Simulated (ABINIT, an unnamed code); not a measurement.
# Converging GW for SrCl2 (Fm-3m) in ABINIT, part 2 of 2

Wanted: a converged G0W0 gap of SrCl2 (Fm-3m), or an estimate of the limit.

ABINIT 10.8.3.22 (patched build); PBE and many-body steps on it, plane waves. Known limits of the many-body steps: not at the basis limit; no spin-orbit coupling; coarse k mesh.

So far. Step 3 (Screening, 2×2×2 mesh, 29 bands, screening to 62.6 eV): Local fields lower ε∞ by 14 %. On a Γ-centred mesh this coarse the value itself is usually too large, while a short band sum pulls it down. Step 4 (29 bands, 62.6 eV): The gap on the mesh goes from 5.34 eV to 7.30 eV, a correction of +1.96 eV.

### 6. 68 bands, 114.3 eV

This step: G0W0 on PBE, plane waves, norm-conserving pseudopotentials.

run.abi reads:

```
acell 3*1.0 Angstrom
rprim 
  -0.000000000000 3.488350000000 3.488350000000
  3.488350000000 -0.000000000000 3.488350000000
  3.488350000000 3.488350000000 -0.000000000000
ntypat 2
znucl 38 17
natom 3
typat 1 2 2
xred 
  0.000000000000 0.000000000000 0.000000000000
  0.250000000000 0.250000000000 0.250000000000
  0.750000000000 0.750000000000 0.750000000000
pp_dirpath "pseudos"
pseudos "Sr.upf, Cl.upf"
ecut 28
ngkpt 2 2 2
nshiftk 1
shiftk 0 0 0
kptopt 1
chksymbreak 0
istwfk *1
occopt 1
irdwfk 1
optdriver 4
nband 68
gwcalctyp 0
ecutsigx 28
symsigma 1
nkptgw 2
kptgw 
  0.5000000000 0.5000000000 0.0000000000
  0.0000000000 0.0000000000 0.0000000000
bdgw 
  10 14
  10 15
ecuteps 4.2
irdscr 1
ppmodel 1
indata_prefix "in"
outdata_prefix "out"
tmpdata_prefix "tmp"
```

Run with:

```
$ abinit run.abi > log
```

Numbers of over 12 decimals in the logs are rounded to 6 here.

Log:

```text
.Version 10.8.3.22 of ABINIT. v10.8.2 released Aug 2026.

 Symmetries : space group Fm -3 m (#225); Bravais cF (face-center cubic)
[... echo of the input left out ...]
== DATASET  1 ==================================================================
-   mpi_nproc: 1, omp_nthreads: -1 (-1 if OMP is not activated)

--- !DatasetInfo
iteration_state: {dtset: 1, }
dimensions: {natom: 3, nkpt: 3, mband: 68, nsppol: 1, nspinor: 1, nspden: 1, mpw: 4088, }
cutoff_energies: {ecut:  28.0, pawecutdg:  -1.0, }
electrons: {nelect:   2.40000000E+01, charge:   0.00000000E+00, occopt:   1.00000000E+00, tsmear:   1.00000000E-02, }

 SIGMA: Calculation of the GW corrections

 Based on a program developped by R.W. Godby, V. Olevano, G. Onida, and L. Reining.
 Incorporated in ABINIT by V. Olevano, G.-M. Rignanese, and M. Torrent.
.Using double precision arithmetic ; gwpc =  8

[... cell and pseudopotentials left out ...]
--------------------------------------------------------------------------------

 ==== K-mesh for the wavefunctions ====
 Number of points in the irreducible wedge :     3
[... list of points left out ...]
 Together with 48 symmetry operations and time-reversal symmetry
 yields     8 points in the full Brillouin Zone.

 ==== Q-mesh for screening function ====
 Number of points in the irreducible wedge :     3
[... list of points left out ...]
 Together with 48 symmetry operations and time-reversal symmetry
 yields     8 points in the full Brillouin Zone.

 vcoul_init : cutoff-mode = AUXILIARY_FUNCTION
 q-points for optical limit:   1
     1)      0.000010    0.000020    0.000030
 setmesh: FFT mesh size selected  =    45x   45x   45
          total number of points  =        91125

 Number of electrons calculated from density =   24.0000; Expected =   24.0000
[...]
number of omega for Sigma on real axis              0
 max omega for Sigma on real axis  [eV]           0.00
 zcut for avoiding poles [eV]                     0.10

 EPSILON^-1 parameters (SCR file):
 dimension of the eps^-1 matrix on file            259
 dimension of the eps^-1 matrix used               259
 number of plane-waves for wavefunctions          4015
 number of bands                                    68
 number of q-points in IBZ                           3
 number of frequencies                               2
 number of real frequencies                          1
 number of imag frequencies                          1

 matrix elements of self-energy operator (all in [eV])

 Perturbative Calculation

--- !SelfEnergy_ee
iteration_state: {dtset: 1, }
kpoint     : [   0.500,    0.500,    0.000, ]
spin       : 1
KS_gap     :    5.512
QP_gap     :    7.830
Delta_QP_KS:    2.318
data: !SigmaeeData |
     Band     E0 <VxcDFT>   SigX SigC(E0)      Z dSigC/dE  Sig(E)    E-E0       E
       10   1.271 -14.390 -18.136   2.509   0.812  -0.232 -15.394  -1.004   0.267
       11   1.271 -14.390 -18.136   2.509   0.812  -0.232 -15.394  -1.004   0.267
       12   1.668 -14.805 -18.519   2.521   0.811  -0.232 -15.773  -0.968   0.699
[...]
--- !SelfEnergy_ee
iteration_state: {dtset: 1, }
kpoint     : [   0.000,    0.000,    0.000, ]
spin       : 1
KS_gap     :    5.677
QP_gap     :    7.662
Delta_QP_KS:    1.985
data: !SigmaeeData |
     Band     E0 <VxcDFT>   SigX SigC(E0)      Z dSigC/dE  Sig(E)    E-E0       E
[...]
14   7.776  -9.730  -4.691  -2.946   0.860  -0.163  -7.930   1.800   9.575
       15   7.776  -9.730  -4.691  -2.946   0.860  -0.163  -7.930   1.800   9.575

== END DATASET(S) ==============================================================
================================================================================

 -outvars: echo values of variables after computation  --------
           etotal      0.0000000000E+00
            nband          68
             nkpt           3
          spgroup         225
 [... the other variables as echoed above ...]

 Calculation completed.
```

Numbers from this step:

| Item | Value |
| --- | --- |
| G0W0 gap on the points computed | 7.261 eV |
| starting gap on the mesh | 5.343 eV |
| k of the valence top | 0.5, 0.5, 0 |
| k of the conduction bottom | 0, 0, 0 |
| Z at the valence top | 0.811 |
| Z at the conduction bottom | 0.864 |
| least direct G0W0 gap on the computed points | 7.663 eV |

Against G0W0 in ABINIT (2×2×2 mesh, 29 bands, screening to 62.6 eV, Godby-Needs plasmon pole), the gap moves by −0.038 eV.

### 7. Screening, 2×2×2 mesh, 149 bands, screening to 176.9 eV

This step: RPA screening on PBE, plane waves, norm-conserving pseudopotentials.

Changes to run.abi since step 6:

```diff
@@ -24,17 +24,8 @@
 irdwfk 1
-optdriver 4
-nband 68
-gwcalctyp 0
-ecutsigx 28
-symsigma 1
-nkptgw 2
-kptgw 
-  0.5000000000 0.5000000000 0.0000000000
-  0.0000000000 0.0000000000 0.0000000000
-bdgw 
-  10 14
-  10 15
-ecuteps 4.2
-irdscr 1
-ppmodel 1
+optdriver 3
+nband 149
+ecuteps 6.5
+inclvkb 2
+awtr 1
+symchi 1
 indata_prefix "in"
```

Run with:

```
$ abinit run.abi > log
```

Log:

```text
.Version 10.8.3.22 of ABINIT. v10.8.2 released Aug 2026.

 Symmetries : space group Fm -3 m (#225); Bravais cF (face-center cubic)
[... echo of the input left out ...]
== DATASET  1 ==================================================================
-   mpi_nproc: 1, omp_nthreads: -1 (-1 if OMP is not activated)

--- !DatasetInfo
iteration_state: {dtset: 1, }
dimensions: {natom: 3, nkpt: 3, mband: 149, nsppol: 1, nspinor: 1, nspden: 1, mpw: 4088, }
cutoff_energies: {ecut:  28.0, pawecutdg:  -1.0, }
[...]
--------------------------------------------------------------------------------
[... chi0 elements left out ...]
 For q-point:  0.000010 0.000020 0.000030
  dielectric constant =   2.8656
  dielectric constant without local fields =   3.3738

  Average fulfillment of the sum rule on Im[epsilon] for q-point    1 :     77.27  [%]
[... wings left out ...]
  q-point number  2        q = ( 0.500000, 0.000000, 0.000000) [r.l.u.]
--------------------------------------------------------------------------------
[... chi0 elements left out ...]
  Average fulfillment of the sum rule on Im[epsilon] for q-point    2 :     81.21  [%]

 [... 1 further q-points ...]
```

Numbers from this step:

| Item | Value |
| --- | --- |
| ε∞ with local fields, on this mesh, along the program's q direction | 2.866 |
| the same without local fields | 3.374 |
| plasma frequency | 19.74 eV |
| plane waves in the screening matrix | 459 |

### 8. 149 bands, 176.9 eV

This step: G0W0 on PBE, plane waves, norm-conserving pseudopotentials.

Changes to run.abi since step 7:

```diff
@@ -24,8 +24,17 @@
 irdwfk 1
-optdriver 3
+optdriver 4
 nband 149
+gwcalctyp 0
+ecutsigx 28
+symsigma 1
+nkptgw 2
+kptgw 
+  0.5000000000 0.5000000000 0.0000000000
+  0.0000000000 0.0000000000 0.0000000000
+bdgw 
+  10 14
+  10 15
 ecuteps 6.5
-inclvkb 2
-awtr 1
-symchi 1
+irdscr 1
+ppmodel 1
 indata_prefix "in"
```

Run with:

```
$ abinit run.abi > log
```

Log:

```text
.Version 10.8.3.22 of ABINIT. v10.8.2 released Aug 2026.

 Symmetries : space group Fm -3 m (#225); Bravais cF (face-center cubic)
[... echo of the input left out ...]
== DATASET  1 ==================================================================
-   mpi_nproc: 1, omp_nthreads: -1 (-1 if OMP is not activated)

--- !DatasetInfo
iteration_state: {dtset: 1, }
dimensions: {natom: 3, nkpt: 3, mband: 149, nsppol: 1, nspinor: 1, nspden: 1, mpw: 4088, }
cutoff_energies: {ecut:  28.0, pawecutdg:  -1.0, }
[...]
Band     E0 <VxcDFT>   SigX SigC(E0)      Z dSigC/dE  Sig(E)    E-E0       E
[...]
14   7.776  -9.730  -4.691  -3.314   0.856  -0.168  -8.253   1.476   9.252
       15   7.776  -9.730  -4.691  -3.314   0.856  -0.168  -8.253   1.476   9.252

== END DATASET(S) ==============================================================
================================================================================

 -outvars: echo values of variables after computation  --------
           etotal      0.0000000000E+00
            nband         149
             nkpt           3
          spgroup         225
 [... the other variables as echoed above ...]

 Calculation completed.
```

This step gave:

- G0W0 gap on the points computed: 7.378 eV
- starting gap on the mesh: 5.343 eV
- k of the valence top: 0.5, 0.5, 0
- k of the conduction bottom: 0, 0, 0
- least direct G0W0 gap on the computed points: 7.768 eV

Against G0W0 in ABINIT (2×2×2 mesh, 68 bands, screening to 114.3 eV, Godby-Needs plasmon pole), the gap moves by +0.117 eV.

### 9. The runs together

```csv
run,mesh,bands,screening cutoff (eV),DFT gap (eV),gap on the mesh (eV),direct (eV),ε∞ used
"29 bands, 62.6 eV",2×2×2,29,62.6,5.343,7.299,7.729,2.84
"68 bands, 114.3 eV",2×2×2,68,114.3,5.343,7.261,7.663,2.86
"149 bands, 176.9 eV",2×2×2,149,176.9,5.343,7.378,7.768,2.87
```

### 10. Summary of results

| Property | Result |
| --- | --- |
| 29 bands, 62.6 eV | 7.299 eV |
| 68 bands, 114.3 eV | 7.261 eV |
| 149 bands, 176.9 eV | 7.378 eV |
| known limits | not at the basis limit; no spin-orbit coupling; coarse k mesh |

What this shows: From the first rung to the last the gap moves by +0.08 eV. The gap turns back along the series, so no limit is drawn from it. In the G0W0 runs levels were corrected at 2 k points alone, so a gap called «on the mesh» is the least over those, and an edge elsewhere would be missed. The 2×2×2 mesh is coarse for this cell, which bears on the long-range parts of exchange and screening. The many-body steps are scalar-relativistic: spin-orbit coupling is not in them.

[Paths, hosts, dates, memory and timing lines, banners, echoed tables and standing remarks are left out of the program output.]

[Logs are printed without paths, hosts, clocks, repeated set-up lines and the standing remarks that a program may print on its own settings, such as how far it seeks lower states.]

[Runs of the session that timed out or met a known fault of the program may be left out.]

[Hosts, paths, dates, database ids (printed as entryN), source tags and the programs' standing remarks are cut or masked in the printed files.]

[G0W0 gaps are taken among the corrected bands and points alone; a level outside them can change the order at an edge.]

[Where the unnamed code stands beside ABINIT at settings called matched, ABINIT's density can come from a denser mesh and the files from another edition; pairs whose starting gaps differed by over 0.03 eV were left out, so agreement reads better than it is.]
